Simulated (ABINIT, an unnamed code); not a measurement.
# CsH (Pm-3m): G0W0 with ABINIT, start to end, part 2 of 3

Wanted: ground state, empty states, screening and self-energy for CsH (Pm-3m).

ABINIT 10.8.3.22 (patched build); LDA and many-body steps on it, plane waves. Known limits of the many-body steps: not at the basis limit; no spin-orbit coupling; coarse k mesh.

So far. Step 2 (Ground state): The gap is indirect, with the least direct gap 0.19 eV higher.

### 3. Bands along the symmetry lines

Level of this step: DFT, LDA, plane waves, norm-conserving pseudopotentials (ABINIT).

Levels along a band path, at the cheap level, show where the edges lie and whether the meshes to come will hold them.

run.abi

```
acell 3*1.0 Angstrom
rprim 
  3.818408540000 0.000000000000 0.000000000000
  0.000000000000 3.818408540000 0.000000000000
  0.000000000000 0.000000000000 3.818408540000
ntypat 2
znucl 55 1
natom 2
typat 1 2
xred 
  0.000000000000 0.000000000000 0.000000000000
  0.500000000000 0.500000000000 0.500000000000
pp_dirpath "pseudos"
pseudos "Cs.upf, H.upf"
ecut 31
iscf -2
irdden 1
kptopt 0
nkpt 50
kpt 
  0.00000000 0.00000000 0.00000000
  0.00000000 0.06250000 0.00000000
  0.00000000 0.12500000 0.00000000
  0.00000000 0.18750000 0.00000000
  0.00000000 0.25000000 0.00000000
  0.00000000 0.31250000 0.00000000
  0.00000000 0.37500000 0.00000000
  0.00000000 0.43750000 0.00000000
  0.00000000 0.50000000 0.00000000
  0.06250000 0.50000000 0.00000000
  0.12500000 0.50000000 0.00000000
  0.18750000 0.50000000 0.00000000
  0.25000000 0.50000000 0.00000000
  0.31250000 0.50000000 0.00000000
  0.37500000 0.50000000 0.00000000
  0.43750000 0.50000000 0.00000000
  0.50000000 0.50000000 0.00000000
  0.43750000 0.43750000 0.00000000
  0.37500000 0.37500000 0.00000000
  0.31250000 0.31250000 0.00000000
  0.25000000 0.25000000 0.00000000
  0.18750000 0.18750000 0.00000000
  0.12500000 0.12500000 0.00000000
  0.06250000 0.06250000 0.00000000
  0.00000000 0.00000000 0.00000000
  0.06250000 0.06250000 0.06250000
  0.12500000 0.12500000 0.12500000
  0.18750000 0.18750000 0.18750000
  0.25000000 0.25000000 0.25000000
  0.31250000 0.31250000 0.31250000
  0.37500000 0.37500000 0.37500000
  0.43750000 0.43750000 0.43750000
  0.50000000 0.50000000 0.50000000
  0.43750000 0.50000000 0.43750000
  0.37500000 0.50000000 0.37500000
  0.31250000 0.50000000 0.31250000
  0.25000000 0.50000000 0.25000000
  0.18750000 0.50000000 0.18750000
  0.12500000 0.50000000 0.12500000
  0.06250000 0.50000000 0.06250000
  0.00000000 0.50000000 0.00000000
  0.50000000 0.50000000 0.50000000
  0.50000000 0.50000000 0.43750000
  0.50000000 0.50000000 0.37500000
  0.50000000 0.50000000 0.31250000
  0.50000000 0.50000000 0.25000000
  0.50000000 0.50000000 0.18750000
  0.50000000 0.50000000 0.12500000
  0.50000000 0.50000000 0.06250000
  0.50000000 0.50000000 0.00000000
istwfk *1
nband 12
nbdbuf 2
tolwfr 1e-08
nstep 40
prtwf 0
prtvol 0
indata_prefix "in"
outdata_prefix "out"
tmpdata_prefix "tmp"
```

Command:

```bash
$ abinit run.abi > log
```

Numbers of over 12 decimals in the logs are rounded to 6 here.

Output:

```text
.Version 10.8.3.22 of ABINIT. v10.8.2 released Aug 2026.

 Symmetries : space group Pm -3 m (#221); Bravais cP (primitive cubic)
[... echo of the input left out ...]
== DATASET  1 ==================================================================
-   mpi_nproc: 1, omp_nthreads: -1 (-1 if OMP is not activated)

--- !DatasetInfo
iteration_state: {dtset: 1, }
dimensions: {natom: 2, nkpt: 50, mband: 12, nsppol: 1, nspinor: 1, nspden: 1, mpw: 3136, }
cutoff_energies: {ecut:  31.0, pawecutdg:  -1.0, }
electrons: {nelect:   1.00000000E+01, charge:   0.00000000E+00, occopt:   1.00000000E+00, tsmear:   1.00000000E-02, }

 Real(R)+Recip(G) space primitive vectors, cartesian coordinates (Bohr,Bohr^-1):
 R(1)=  7.2157464  0.0000000  0.0000000  G(1)=  0.1385858  0.0000000  0.0000000
 R(2)=  0.0000000  7.2157464  0.0000000  G(2)=  0.0000000  0.1385858  0.0000000
 R(3)=  0.0000000  0.0000000  7.2157464  G(3)=  0.0000000  0.0000000  0.1385858
 Unit cell volume ucvol=  3.7570224E+02 bohr^3
 Angles (23,13,12)=  9.00000000E+01  9.00000000E+01  9.00000000E+01 degrees

 getcut: wavevector=  0.0000  0.0000  0.0000  ngfft=  40  40  40
         ecut(hartree)=     31.000   => boxcut(ratio)=   2.21173

 getcut : COMMENT -
  Note that boxcut > 2.2 ; recall that boxcut=Gcut(box)/Gcut(sphere) = 2
  is sufficient for exact treatment of convolution.
  Such a large boxcut is a waste : you could raise ecut
  e.g. ecut=   37.911173 Hartrees makes boxcut=2

--- Pseudopotential description ------------------------------------------------
- Cs Generated using ONCVPSP code by D. R. Hamann
- 55.00000   9.00000  201201                  znucl, zion, pspdat
12 -1012 3 -1 2328                            pspcod,pspxc,lmax,lloc,mmax
     nproj     2     2     2     2
  pspatm : epsatm=   21.68725381
         --- l  ekb(1:nproj) -->
             0    6.247599    0.778427
             1    6.343167    0.797067
             2    3.778962    0.917083
[...]
pspatm: atomic psp has been read  and splines computed

- H Generated using ONCVPSP code by D. R. Hamann
-  1.00000   1.00000  180309                  znucl, zion, pspdat
12 -1012 1 -1 1180                            pspcod,pspxc,lmax,lloc,mmax
     nproj     2     1     0     0
  pspatm : epsatm=    0.35439867
         --- l  ekb(1:nproj) -->
[...]
1   -0.275071
 pspatm: atomic psp has been read  and splines computed

--------------------------------------------------------------------------------

================================================================================
 prteigrs : about to open file out_EIG
 Non-SCF case, kpt    1 (  0.00000  0.00000  0.00000), residuals and eigenvalues=
  9.80E-09  3.28E-09  6.89E-09  8.83E-09  4.22E-09  3.38E-09  3.81E-09  8.53E-09
  7.31E-09  9.56E-09  6.69E-08  9.97E-09
 -7.0814E-01 -1.9339E-01 -1.9339E-01 -1.9339E-01  1.9791E-02  2.1163E-01
[...]
6.85E-09  8.82E-09  3.79E-08  4.27E-06
 -7.0793E-01 -1.9614E-01 -1.9317E-01 -1.9317E-01  2.2240E-02  2.1250E-01
[...]
Non-SCF case, kpt    3 (  0.00000  0.12500  0.00000), residuals and eigenvalues=
  8.75E-09  6.31E-09  4.58E-09  7.13E-09  4.49E-09  8.61E-09  5.09E-09  9.90E-09
  3.68E-09  9.25E-09  1.42E-07  1.64E-05
[...]
Non-SCF case, kpt   49 (  0.50000  0.50000  0.06250), residuals and eigenvalues=
[...]
Non-SCF case, kpt   50 (  0.50000  0.50000  0.00000), residuals and eigenvalues=
[...]
-6.9686E-01 -2.3885E-01 -2.3885E-01 -1.8214E-01  4.9415E-02  2.4951E-01
  3.2670E-01  3.3368E-01  3.3368E-01  3.4973E-01  3.4973E-01  4.7938E-01

--- !ResultsGS
iteration_state: {dtset: 1, }
comment   : Summary of ground state results
lattice_vectors:
- [  7.2157464,   0.0000000,   0.0000000, ]
- [  0.0000000,   7.2157464,   0.0000000, ]
- [  0.0000000,   0.0000000,   7.2157464, ]
lattice_lengths: [   7.21575,    7.21575,    7.21575, ]
lattice_angles: [ 90.000,  90.000,  90.000, ] # degrees, (23, 13, 12)
lattice_volume:   3.7570224E+02
convergence: {deltae:  0.000E+00, res2:  0.000E+00, residm:  9.990E-09, diffor:  0.000E+00, }
etotal    :  -2.40274900E+01
entropy   :   0.00000000E+00
fermie    :   9.74770386E-02
cartesian_stress_tensor: null
pressure_GPa: null
xred      :
- [  0.0000E+00,   0.0000E+00,   0.0000E+00, Cs]
- [  5.0000E-01,   5.0000E-01,   5.0000E-01,  H]
cartesian_forces: null
force_length_stats: {min: null, max: null, mean: null, }

 Integrated electronic density in atomic spheres:
 ------------------------------------------------
 Atom  Sphere_radius  Integrated_density
[...]
================================================================================

 ----iterations are completed or convergence reached----

 Mean square residual over all n,k,spin=   67.299E-10; max=  99.896E-10
 reduced coordinates (array xred) for    2 atoms
       0.000000000000      0.000000000000      0.000000000000
       0.500000000000      0.500000000000      0.500000000000

 cartesian coordinates (angstrom) at end:
[...]
length scales=  1.889726125908  1.889726125908  1.889726125908 bohr
              =  1.000000000000  1.000000000000  1.000000000000 angstroms
 prteigrs : about to open file out_EIG
 Eigenvalues (hartree) for nkpt=  50  k points:
 kpt#   1, nband= 12, wtk=  1.00000, kpt=  0.0000  0.0000  0.0000 (reduced coord)
[...]
kpt#   2, nband= 12, wtk=  1.00000, kpt=  0.0000  0.0625  0.0000 (reduced coord)
[...]
kpt#   3, nband= 12, wtk=  1.00000, kpt=  0.0000  0.1250  0.0000 (reduced coord)
[...]
kpt#  49, nband= 12, wtk=  1.00000, kpt=  0.5000  0.5000  0.0625 (reduced coord)
  -0.69666   -0.23854   -0.23854   -0.18429    0.05059    0.25532    0.30885    0.30885
   0.31939    0.37589    0.37589    0.48654
 kpt#  50, nband= 12, wtk=  1.00000, kpt=  0.5000  0.5000  0.0000 (reduced coord)
  -0.69686   -0.23885   -0.23885   -0.18214    0.04942    0.24951    0.32670    0.33368
   0.33368    0.34973    0.34973    0.47938

== END DATASET(S) ==============================================================
================================================================================

 -outvars: echo values of variables after computation  --------
            nband          12
             nkpt          50
          spgroup         221
 [... the other variables as echoed above ...]

 Calculation completed.
```

Numbers from this step:

| Quantity | Value |
| --- | --- |
| gap | 2.297 eV |
| k of the valence top | 0.5, 0.5, 0.5 |
| k of the conduction bottom | 0, 0.5, 0 |
| least direct gap | 2.488 eV |

The gap is 2.297 eV, as in the run before at this level.

The electronic bands at the labelled points (eV, zero at the top of the highest filled band; v1 is the highest filled band, c1 the lowest empty one):

```csv
point,v4,v3,v2,v1,c1,c2,c3,c4
Γ,-7.92,-7.92,-7.92,-2.11,3.11,3.11,6.97,9.38
halfway,-8.78,-7.84,-7.84,-1.28,3.45,3.53,6.60,6.95
X,-9.47,-7.75,-7.75,-0.26,2.30,3.91,5.92,5.92
halfway,-9.32,-8.51,-7.68,-0.77,3.29,5.31,5.33,6.31
M,-9.15,-9.15,-7.61,-1.31,4.14,6.24,6.43,6.43
halfway,-8.71,-8.59,-7.76,-0.93,3.35,5.05,5.57,7.02
Γ,-7.92,-7.92,-7.92,-2.11,3.11,3.11,6.97,9.38
halfway,-8.62,-8.49,-8.49,-0.77,4.46,4.46,5.72,6.19
R,-8.92,-8.92,-8.92,0.00,2.49,2.49,2.49,10.75
halfway,-9.18,-8.44,-8.39,-0.73,3.61,4.13,6.10,6.19
X,-9.47,-7.75,-7.75,-0.26,2.30,3.91,5.92,5.92
jump to R,-8.92,-8.92,-8.92,0.00,2.49,2.49,2.49,10.75
halfway,-9.04,-9.04,-8.31,-0.82,3.64,3.64,4.23,6.42
M,-9.15,-9.15,-7.61,-1.31,4.14,6.24,6.43,6.43
```

The electronic bands as a text plot (rows in eV, shown from -8.0 to 6.2 only):

```
    5.9 |     ++++++ ++ ++++   +     +  +++         +   ++      +
    5.3 |         +++       +++       ++             +  +     ++
    4.7 |          +                    ++        ++  ++      ++
    4.1 |      ++++  +++++    +       ++   ++       ++  ++   ++ +
    3.5 | +++++     +     ++++++++ +++    +      +++++      ++
    2.9 |++  ++   ++            +++        +++  ++++  ++   ++
    2.3 |      +++                           ++++       +++
    1.8 |
    1.2 |
    0.6 |
    0.0 |       **                           ****        ***
   -0.6 |     **  ***      *            *****    ********   **
   -1.2 |   **       ****** ***      ***                      ***
   -1.8 |***                   *** **
   -2.4 |                         *
   -3.0 |
   -3.6 |
   -4.2 |
   -4.7 |
   -5.3 |
   -5.9 |
   -6.5 |
   -7.1 |
   -7.7 |****************************                 ****     **
         Γ      X      M          Γ            R        X|R     M
```

### 4. Empty states on the mesh, 4×4×4 mesh, 36 bands

The sums over transitions need many empty states on a uniform mesh; this step solves for them.

run.abi

```
acell 3*1.0 Angstrom
rprim 
  3.818408540000 0.000000000000 0.000000000000
  0.000000000000 3.818408540000 0.000000000000
  0.000000000000 0.000000000000 3.818408540000
ntypat 2
znucl 55 1
natom 2
typat 1 2
xred 
  0.000000000000 0.000000000000 0.000000000000
  0.500000000000 0.500000000000 0.500000000000
pp_dirpath "pseudos"
pseudos "Cs.upf, H.upf"
ecut 31
ngkpt 4 4 4
nshiftk 1
shiftk 0 0 0
kptopt 1
chksymbreak 0
iscf -2
irdden 1
istwfk *1
nband 36
nbdbuf 4
tolwfr 1e-09
nstep 60
prtvol 0
indata_prefix "in"
outdata_prefix "out"
tmpdata_prefix "tmp"
```

Command:

```bash
$ abinit run.abi > log
```

Output:

```text
.Version 10.8.3.22 of ABINIT. v10.8.2 released Aug 2026.

 Symmetries : space group Pm -3 m (#221); Bravais cP (primitive cubic)
[... echo of the input left out ...]
== DATASET  1 ==================================================================
-   mpi_nproc: 1, omp_nthreads: -1 (-1 if OMP is not activated)

--- !DatasetInfo
iteration_state: {dtset: 1, }
dimensions: {natom: 2, nkpt: 10, mband: 36, nsppol: 1, nspinor: 1, nspden: 1, mpw: 3136, }
cutoff_energies: {ecut:  31.0, pawecutdg:  -1.0, }
electrons: {nelect:   1.00000000E+01, charge:   0.00000000E+00, occopt:   1.00000000E+00, tsmear:   1.00000000E-02, }

 Real(R)+Recip(G) space primitive vectors, cartesian coordinates (Bohr,Bohr^-1):
 R(1)=  7.2157464  0.0000000  0.0000000  G(1)=  0.1385858  0.0000000  0.0000000
 R(2)=  0.0000000  7.2157464  0.0000000  G(2)=  0.0000000  0.1385858  0.0000000
 R(3)=  0.0000000  0.0000000  7.2157464  G(3)=  0.0000000  0.0000000  0.1385858
 Unit cell volume ucvol=  3.7570224E+02 bohr^3
 Angles (23,13,12)=  9.00000000E+01  9.00000000E+01  9.00000000E+01 degrees

 getcut: wavevector=  0.0000  0.0000  0.0000  ngfft=  40  40  40
         ecut(hartree)=     31.000   => boxcut(ratio)=   2.21173

 getcut : COMMENT -
  Note that boxcut > 2.2 ; recall that boxcut=Gcut(box)/Gcut(sphere) = 2
  is sufficient for exact treatment of convolution.
  Such a large boxcut is a waste : you could raise ecut
  e.g. ecut=   37.911173 Hartrees makes boxcut=2

--- Pseudopotential description ------------------------------------------------
- Cs Generated using ONCVPSP code by D. R. Hamann
- 55.00000   9.00000  201201                  znucl, zion, pspdat
12 -1012 3 -1 2328                            pspcod,pspxc,lmax,lloc,mmax
     nproj     2     2     2     2
  pspatm : epsatm=   21.68725381
         --- l  ekb(1:nproj) -->
             0    6.247599    0.778427
             1    6.343167    0.797067
             2    3.778962    0.917083
[...]
pspatm: atomic psp has been read  and splines computed

- H Generated using ONCVPSP code by D. R. Hamann
-  1.00000   1.00000  180309                  znucl, zion, pspdat
12 -1012 1 -1 1180                            pspcod,pspxc,lmax,lloc,mmax
     nproj     2     1     0     0
  pspatm : epsatm=    0.35439867
         --- l  ekb(1:nproj) -->
[...]
1   -0.275071
 pspatm: atomic psp has been read  and splines computed

--------------------------------------------------------------------------------

================================================================================
 prteigrs : about to open file out_EIG
 Non-SCF case, kpt    1 (  0.00000  0.00000  0.00000), residuals and eigenvalues=
  8.88E-10  1.83E-10  3.19E-10  3.69E-10  1.38E-10  1.41E-10  2.46E-10  7.87E-10
  1.36E-10  3.04E-10  7.61E-10  3.10E-10  6.80E-10  7.40E-10  2.13E-10  5.27E-10
  9.40E-10  4.27E-10  2.36E-10  6.03E-10  1.45E-10  4.81E-10  4.90E-10  4.48E-10
[...]
2.85E-10  2.84E-10  1.82E-09  2.55E-06
 -7.0814E-01 -1.9339E-01 -1.9339E-01 -1.9339E-01  1.9791E-02  2.1163E-01
  2.1163E-01  3.5371E-01  4.4219E-01  4.4219E-01  4.4219E-01  4.5080E-01
  4.5080E-01  4.5080E-01  5.3651E-01  5.3651E-01  5.3651E-01  6.2005E-01
  6.5096E-01  6.5096E-01  6.9280E-01  6.9280E-01  6.9280E-01  8.7511E-01
  8.7511E-01  8.7511E-01  9.2479E-01  9.5747E-01  9.5747E-01  9.5747E-01
  9.7717E-01  9.7717E-01  9.7717E-01  1.1320E+00  1.1320E+00  1.1460E+00
 prteigrs : prtvol=0 or 1, do not print more k-points.

--- !ResultsGS
iteration_state: {dtset: 1, }
comment   : Summary of ground state results
lattice_vectors:
- [  7.2157464,   0.0000000,   0.0000000, ]
- [  0.0000000,   7.2157464,   0.0000000, ]
- [  0.0000000,   0.0000000,   7.2157464, ]
lattice_lengths: [   7.21575,    7.21575,    7.21575, ]
lattice_angles: [ 90.000,  90.000,  90.000, ] # degrees, (23, 13, 12)
lattice_volume:   3.7570224E+02
convergence: {deltae:  0.000E+00, res2:  0.000E+00, residm:  9.981E-10, diffor:  0.000E+00, }
etotal    :  -2.40274900E+01
entropy   :   0.00000000E+00
fermie    :   9.74770386E-02
cartesian_stress_tensor: null
pressure_GPa: null
xred      :
- [  0.0000E+00,   0.0000E+00,   0.0000E+00, Cs]
- [  5.0000E-01,   5.0000E-01,   5.0000E-01,  H]
cartesian_forces: null
force_length_stats: {min: null, max: null, mean: null, }

 Integrated electronic density in atomic spheres:
 ------------------------------------------------
 Atom  Sphere_radius  Integrated_density
[...]
================================================================================

 ----iterations are completed or convergence reached----

 Mean square residual over all n,k,spin=   50.014E-11; max=  99.807E-11
 reduced coordinates (array xred) for    2 atoms
       0.000000000000      0.000000000000      0.000000000000
       0.500000000000      0.500000000000      0.500000000000

 cartesian coordinates (angstrom) at end:
    1      0.000000     0.000000     0.000000
    2      1.909204     1.909204     1.909204
 length scales=  1.889726125908  1.889726125908  1.889726125908 bohr
              =  1.000000000000  1.000000000000  1.000000000000 angstroms
 prteigrs : about to open file out_EIG
 Eigenvalues (hartree) for nkpt=  10  k points:
 kpt#   1, nband= 36, wtk=  0.01563, kpt=  0.0000  0.0000  0.0000 (reduced coord)
[...]
0.53651    0.62005    0.65096    0.65096    0.69280    0.69280    0.69280    0.87511
   0.87511    0.87511    0.92479    0.95747    0.95747    0.95747    0.97717    0.97717
   0.97717    1.13198    1.13198    1.14595
 prteigrs : prtvol=0 or 1, do not print more k-points.

== END DATASET(S) ==============================================================
================================================================================

 -outvars: echo values of variables after computation  --------
            nband          36
             nkpt          10
          spgroup         221
 [... the other variables as echoed above ...]

 Calculation completed.
```

This step gave:

```
gap                                                           : 2.297 eV
k of the valence top                                          : 0.5, 0.5, 0.5
k of the conduction bottom                                    : 0.5, 0, 0
least direct gap                                              : 2.488 eV
k points computed                                             : 10
lowest point of the top converged band, above the valence top : 23.94 eV
```

On this mesh the gap is 2.297 eV.

### 5. Screening, 4×4×4 mesh, 32 bands, screening to 98 eV

The RPA dielectric matrix is built and inverted for each q.

This step: RPA screening on LDA, plane waves, norm-conserving pseudopotentials.

Edit run.abi of step 4 so:

```diff
@@ -20,10 +20,11 @@
 chksymbreak 0
-iscf -2
-irdden 1
 istwfk *1
-nband 36
-nbdbuf 4
-tolwfr 1e-09
-nstep 60
-prtvol 0
+occopt 1
+irdwfk 1
+optdriver 3
+nband 32
+ecuteps 3.6
+inclvkb 2
+awtr 1
+symchi 1
 indata_prefix "in"
```

Command:

```bash
$ abinit run.abi > log
```

Output:

```text
.Version 10.8.3.22 of ABINIT. v10.8.2 released Aug 2026.

 Symmetries : space group Pm -3 m (#221); Bravais cP (primitive cubic)
[... echo of the input left out ...]
== DATASET  1 ==================================================================
-   mpi_nproc: 1, omp_nthreads: -1 (-1 if OMP is not activated)

--- !DatasetInfo
iteration_state: {dtset: 1, }
dimensions: {natom: 2, nkpt: 10, mband: 32, nsppol: 1, nspinor: 1, nspden: 1, mpw: 3136, }
cutoff_energies: {ecut:  31.0, pawecutdg:  -1.0, }
electrons: {nelect:   1.00000000E+01, charge:   0.00000000E+00, occopt:   1.00000000E+00, tsmear:   1.00000000E-02, }

 SCREENING: Calculation of the susceptibility and dielectric matrices

 Based on a program developped by R.W. Godby, V. Olevano, G. Onida, and L. Reining.
 Incorporated in ABINIT by V. Olevano, G.-M. Rignanese, and M. Torrent.
.Using double precision arithmetic ; gwpc =  8

[... cell and pseudopotentials left out ...]
--------------------------------------------------------------------------------

 ==== K-mesh for the wavefunctions ====
 Number of points in the irreducible wedge :    10
[... list of points left out ...]
 Together with 48 symmetry operations and time-reversal symmetry
 yields    64 points in the full Brillouin Zone.

 ==== Q-mesh for the screening function ====
 Number of points in the irreducible wedge :    10
[... list of points left out ...]
 Together with 48 symmetry operations and time-reversal symmetry
 yields    64 points in the full Brillouin Zone.

 setmesh: FFT mesh size selected  =    25x   25x   25
          total number of points  =        15625

 vcoul_init : cutoff-mode = AUXILIARY_FUNCTION
 q-points for optical limit:   1
     1)      0.000010    0.000020    0.000030

- screening: taking advantage of time-reversal symmetry
- Maximum band index for partially occupied states nbvw = 5
- Remaining bands to be divided among processors   nbcw = 27
- Number of bands treated by each node ~27

 Number of electrons calculated from density =   10.0000; Expected =   10.0000
 average of density, n =  0.026617
 r_s =    2.0777
 omega_plasma =   15.7374 [eV]

 calculating chi0 at frequencies [eV] :
  1    0.000000E+00    0.000000E+00
  2    0.000000E+00    1.573743E+01

--------------------------------------------------------------------------------
  q-point number  1        q = ( 0.000000, 0.000000, 0.000000) [r.l.u.]
--------------------------------------------------------------------------------
[... chi0 elements left out ...]
 For q-point:  0.000010 0.000020 0.000030
  dielectric constant =   3.8278
  dielectric constant without local fields =   4.3524

  Average fulfillment of the sum rule on Im[epsilon] for q-point    1 :     58.64  [%]
[... wings left out ...]
  q-point number  2        q = ( 0.250000, 0.000000, 0.000000) [r.l.u.]
--------------------------------------------------------------------------------
[... chi0 elements left out ...]
  Average fulfillment of the sum rule on Im[epsilon] for q-point    2 :     90.27  [%]

 [... 8 further q-points ...]
```

Numbers from this step:

- ε∞ with local fields, on this mesh, along the program's q direction: 3.828
- the same without local fields: 4.352
- plasma frequency: 15.74 eV
- plane waves in the screening matrix: 123

Local fields lower ε∞ by 12 %. On a Γ-centred mesh this coarse the value itself is usually too large, while a short band sum pulls it down.

[end of part 2 of 3]

[Paths, hosts, dates, memory and timing lines, banners, echoed tables and standing remarks are left out of the program output.]

[Logs are printed without paths, hosts, clocks, repeated set-up lines and the standing remarks that a program may print on its own settings, such as how far it seeks lower states.]

[Runs of the session that timed out or met a known fault of the program may be left out.]

[Hosts, paths, dates, database ids (printed as entryN), source tags and the programs' standing remarks are cut or masked in the printed files.]

[G0W0 gaps are taken among the corrected bands and points alone; a level outside them can change the order at an edge.]

[Where the unnamed code stands beside ABINIT at settings called matched, ABINIT's density can come from a denser mesh and the files from another edition; pairs whose starting gaps differed by over 0.03 eV were left out, so agreement reads better than it is.]
